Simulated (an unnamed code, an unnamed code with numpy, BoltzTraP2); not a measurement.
# Band extrema and thermoelectric coefficients of MnO2, part 3 of 3

Aim: where do the bands of MnO2 have their extrema, how heavy are electrons and holes, and what Seebeck coefficient follows?

unnamed code; DFT LDA+U, scalar-relativistic, plane waves, PAW.

So far. Step 5 (Band mesh and path): No band crosses the Fermi level on this path. Step 8 (Effective masses): The refined gap is 1.694 eV, 81 meV under the value on the ground-state mesh, which misses an extremum.

## 9. Boltzmann transport at constant relaxation time (continued)

The density of states has structure finer than the step of the table below, so its rows give means over 0.2 eV, whole bins alone (the curve runs from -1.5 to 3.18 eV). Peaks (eV: height): -1.42: 3.05, -0.78: 4.16, -0.02: 1.92, 2.30: 2.89, 2.84: 4.89.

The density of states by energy, zero at the valence-band maximum; means over each step:

```
energy (eV)  density of states (states/eV/cell)
       -1.4                                2.95
       -1.2                                2.64
       -1.0                                2.84
       -0.8                                3.47
       -0.6                                1.64
       -0.4                                1.18
       -0.2                               0.878
        0.0                               0.740
        0.2                                   0
        0.4                                   0
        0.6                                   0
        0.8                                   0
        1.0                                   0
        1.2                                   0
        1.4                                   0
        1.6                             0.00170
        1.8                               0.193
        2.0                               0.578
        2.2                                1.79
        2.4                                2.22
        2.6                                2.79
        2.8                                3.93
        3.0                                3.83
```

Settings: bands on 18×18×18 points, 3238 star functions (5 a point), sums on 120×120×120; no shift of the gap.

## 10. BoltzTraP2

A public code on the same bands checks the own sums.

This step: DFT LDA+U, scalar-relativistic, plane waves, PAW; rigid bands, constant relaxation time (BoltzTraP2 26.3.1).

Started as:

```console
$ btp2 -vv -n 2 interpolate -m 10 -e -0.1 -E 0.1 boltztrap.boltztrap
$ btp2 -vv -n 2 integrate interpolation.bt2 200:900:200
```

Wall time 5.8 s (2 threads of AMD EPYC 9R45, shared host); peak memory 1.2 GiB.

Resolved: 1.6 or more steps of the interpolation mesh to the thermal or Fermi wavevector, and some 400 points in the thermal shell; interpolated between the rows of .condtens and .halltens to the stated doping; y agrees with x. Transport, by row, the first 40 of 48 rows:

```
T (K)  doping (cm^-3, + holes)  mu - E_VBM (eV)  S x (uV/K)  S z (uV/K)  sigma/tau x (1/(Ω m s))  sigma/tau z (1/(Ω m s))  kappa_e/tau x (W/(m K s))  kappa_e/tau z (W/(m K s))  R_H xyz, B along z (cm³/C)  resolved by the mesh
  200                 -1.00e21            1.872       -38.8       -37.5                  3.05e19                  1.93e19                    1.42e14                    9.14e13                    -0.00558                   yes
  200                 -3.00e20            1.777       -80.1         -78                  1.03e19                  6.81e18                    4.64e13                    3.00e13                     -0.0188                   yes
  200                 -1.00e20             1.73      -141.1      -141.2                  3.67e18                  2.42e18                    1.49e13                    9.69e12                     -0.0558                    no
  200                 -3.00e19            1.698      -229.4      -229.2                  1.14e18                  7.49e17                    4.30e12                    2.84e12                      -0.184                    no
  200                 -1.00e19            1.675      -319.4      -318.3                  3.84e17                  2.53e17                    1.41e12                    9.40e11                      -0.549                    no
  200                 -1.00e18            1.634      -515.8      -513.8                  3.86e16                  2.56e16                    1.39e11                    9.38e10                       -5.48                    no
  200                  1.00e18           0.1157       761.8       750.4                  1.04e16                  1.70e15                    2.79e10                     4.21e9                       0.735                   yes
  200                  1.00e19           0.0759       563.4       552.1                  1.04e17                  1.69e16                    2.80e11                    4.23e10                      0.0734                   yes
  200                  3.00e19           0.0568       468.8       457.4                  3.11e17                  5.08e16                    8.42e11                    1.27e11                      0.0244                   yes
  200                  1.00e20           0.0354         365       353.7                  1.04e18                  1.68e17                    2.82e12                    4.26e11                      0.0072                   yes
  200                  3.00e20           0.0146       270.3         259                  3.10e18                  5.00e17                    8.62e12                    1.30e12                      0.0023                   yes
  200                  1.00e21           -0.013       166.3       154.7                  1.03e19                  1.60e18                    3.05e13                    4.57e12                     6.11e-4                   yes
  400                 -1.00e21            1.864       -76.5       -74.7                  2.93e19                  1.86e19                    2.56e14                    1.63e14                    -0.00563                   yes
  400                 -3.00e20            1.764      -142.2      -139.8                  9.92e18                  6.45e18                    7.95e13                    5.11e13                     -0.0188                   yes
  400                 -1.00e20            1.706      -221.3      -219.4                  3.45e18                  2.26e18                    2.62e13                    1.68e13                     -0.0563                   yes
  400                 -3.00e19            1.656      -318.8      -317.1                  1.06e18                  6.91e17                    7.78e12                    5.00e12                      -0.187                   yes
  400                 -1.00e19            1.616      -411.6      -409.9                  3.54e17                  2.32e17                    2.58e12                    1.66e12                       -0.56                   yes
  400                 -1.00e18            1.536      -609.1      -607.5                  3.55e16                  2.33e16                    2.57e11                    1.66e11                        -5.6                   yes
  400                  1.00e18           0.2564         805       802.1                  1.01e16                  1.54e15                    4.76e10                     8.82e9                       0.614                   yes
  400                  1.00e19            0.177       606.7       604.1                  1.01e17                  1.54e16                    4.80e11                    9.02e10                      0.0614                   yes
  400                  3.00e19           0.1389         512       509.4                  3.04e17                  4.62e16                    1.44e12                    2.72e11                      0.0204                   yes
  400                  1.00e20           0.0967         408       405.6                  1.01e18                  1.54e17                    4.84e12                    9.14e11                     0.00611                   yes
  400                  3.00e20           0.0568       312.6       310.8                  3.03e18                  4.58e17                    1.47e13                    2.80e12                     0.00201                   yes
  400                  1.00e21           0.0078       206.4       206.9                  1.00e19                  1.50e18                    5.18e13                    1.00e13                     5.87e-4                   yes
  600                 -1.00e21            1.849      -110.3      -108.7                  2.77e19                  1.76e19                    3.35e14                    2.15e14                    -0.00569                   yes
  600                 -3.00e20            1.741      -188.5      -186.1                  9.29e18                  5.99e18                    1.05e14                    6.72e13                      -0.019                   yes
  600                 -1.00e20            1.668      -273.9      -271.6                  3.21e18                  2.08e18                    3.50e13                    2.25e13                     -0.0569                   yes
  600                 -3.00e19              1.6      -374.2      -371.9                  9.77e17                  6.34e17                    1.05e13                    6.73e12                      -0.189                   yes
  600                 -1.00e19            1.542      -467.8      -465.5                  3.27e17                  2.12e17                    3.50e12                    2.24e12                      -0.568                   yes
  600                 -1.00e18            1.422      -665.7      -663.4                  3.28e16                  2.13e16                    3.49e11                    2.24e11                       -5.68                   yes
  600                  1.00e18           0.4035       827.5       848.3                  9.92e15                  1.56e15                    7.05e10                    1.90e10                       0.672                   yes
  600                  1.00e19           0.2843       629.2       650.3                  9.92e16                  1.56e16                    7.13e11                    1.94e11                      0.0672                   yes
  600                  3.00e19           0.2273       534.5       555.8                  2.97e17                  4.69e16                    2.14e12                    5.84e11                      0.0224                   yes
  600                  1.00e20           0.1643       430.6       452.2                  9.91e17                  1.56e17                    7.19e12                    1.96e12                     0.00673                   yes
  600                  3.00e20           0.1052       335.3         358                  2.97e18                  4.69e17                    2.19e13                    5.98e12                     0.00225                   yes
  600                  1.00e21           0.0346       229.4       256.4                  9.84e18                  1.56e18                    7.67e13                    2.12e13                     6.88e-4                   yes
  800                 -1.00e21            1.828      -139.9      -138.7                  2.56e19                  1.62e19                    3.81e14                    2.43e14                    -0.00581                   yes
  800                 -3.00e20            1.708      -225.3      -223.3                  8.53e18                  5.47e18                    1.21e14                    7.74e13                     -0.0194                   yes
  800                 -1.00e20             1.62      -313.7      -311.6                  2.94e18                  1.89e18                    4.08e13                    2.61e13                      -0.058                   yes
  800                 -3.00e19            1.532      -415.2        -413                  8.92e17                  5.75e17                    1.23e13                    7.86e12                      -0.193                   yes
```

Where its mesh resolves the carriers it lies within 1 µV/K of the own sums, in the mean over directions.

## 11. Transport again, with the gap or the interpolation changed

Another number of star functions tests whether the interpolation has settled.

This step: DFT LDA+U, scalar-relativistic, plane waves, PAW (unnamed code with numpy post-processing).

Mean of the diagonal. The Seebeck coefficient by n-type doping:

```
n-type doping (cm^-3)  300 K (μV/K)  600 K (μV/K)  900 K (μV/K)
               1.0e17          -768          -864          -895
               1.0e18          -570          -665          -724
               3.0e18          -476          -571          -630
               1.0e19          -373          -467          -526
               3.0e19          -281          -374          -432
               1.0e20          -186          -273          -330
               3.0e20          -113          -188          -241
               1.0e21         -57.7          -110          -153
```

Mean of the diagonal. Table of Seebeck coefficient by p-type doping:

```
p-type doping (cm^-3)  300 K (μV/K)  600 K (μV/K)  900 K (μV/K)
               1.0e17           984          1033           682
               1.0e18           786           835           866
               3.0e18           691           740           776
               1.0e19           588           636           673
               3.0e19           493           542           578
               1.0e20           389           438           474
               3.0e20           294           343           380
               1.0e21           188           238           276
```

Settings: bands on 18×18×18 points, 7668 star functions (12 a point), sums on 120×120×120; no shift of the gap.

For p-type 1e18 cm⁻³ at 900 K the Seebeck coefficient goes from 866 to 866 µV/K.

## 12. Results

```
gap                                                      : 1.694 eV, indirect
valence-band maximum                                     : k = (0.24, 0.24, 0.39)
conduction-band minimum                                  : k = (0.21, 0.21, 0.51)
electron masses (mₑ)                                     : 0.549, 1.05, 1.08
electron valleys                                         : 6
hole masses (mₑ)                                         : 1.51, 10.1, 12.8
hole valleys                                             : 6
Seebeck coefficient at 300 K, n-type 1e19 cm⁻³ (x, y, z) : -373, -373, -372 µV/K
Seebeck coefficient at 300 K, p-type 1e19 cm⁻³ (x, y, z) : 591, 591, 581 µV/K
```

In words: MnO2 has an indirect gap of 1.69 eV at this level, from k = (0.24, 0.24, 0.39) to k = (0.21, 0.21, 0.51), with conductivity masses of 0.81 mₑ (from the curvature) for electrons and 3.6 mₑ for holes. The conduction valley is anisotropic: its heaviest mass is 2.0 times its lightest. At 1e20 cm⁻³ and 300 K the power factor over τ is about equal for electrons and holes. BoltzTraP2 and the finer own interpolation differ by 0 µV/K in the median over 12 shared points, 0 at most. Between 1e17 and 1e18 cm⁻³ the Seebeck coefficient of holes falls by 198 µV/K, the (k/e) ln 10 = 198 µV/K a decade of a non-degenerate gas. At 300 K and 1e18 cm⁻³ the holes give a Lorenz number of 1.23e-8 V²/K², against 1.86e-8 for one parabolic band: bands that are flat along one direction or narrow against kT pull it down (1.49e-8 in two dimensions). Semilocal functionals usually give gaps that are too small, and light masses that are too light along with them. The magnetic state is the one reached from the typed moments and may not be the lowest. The cell carries a net moment that comes from the starting order; the ground state may order otherwise, with other bands. A valley off the symmetry points is so flat that its masses mean little at room temperature. Heavy hole masses rest on level differences of a few meV, which the changing plane-wave count disturbs at this cutoff; they can be off by a quarter. With a net moment the two band edges can belong to opposite spins, so this gap need not be an optical one.

[Launcher and loader lines and one remark on files are left out of these logs.]

[Logs are printed without paths, hosts, clocks, repeated set-up lines and the standing remarks that a program may print on its own settings, such as how far it seeks lower states.]

[Hosts, paths, dates, database ids (printed as entryN), source tags and the programs' standing remarks are cut or masked in the printed files.]
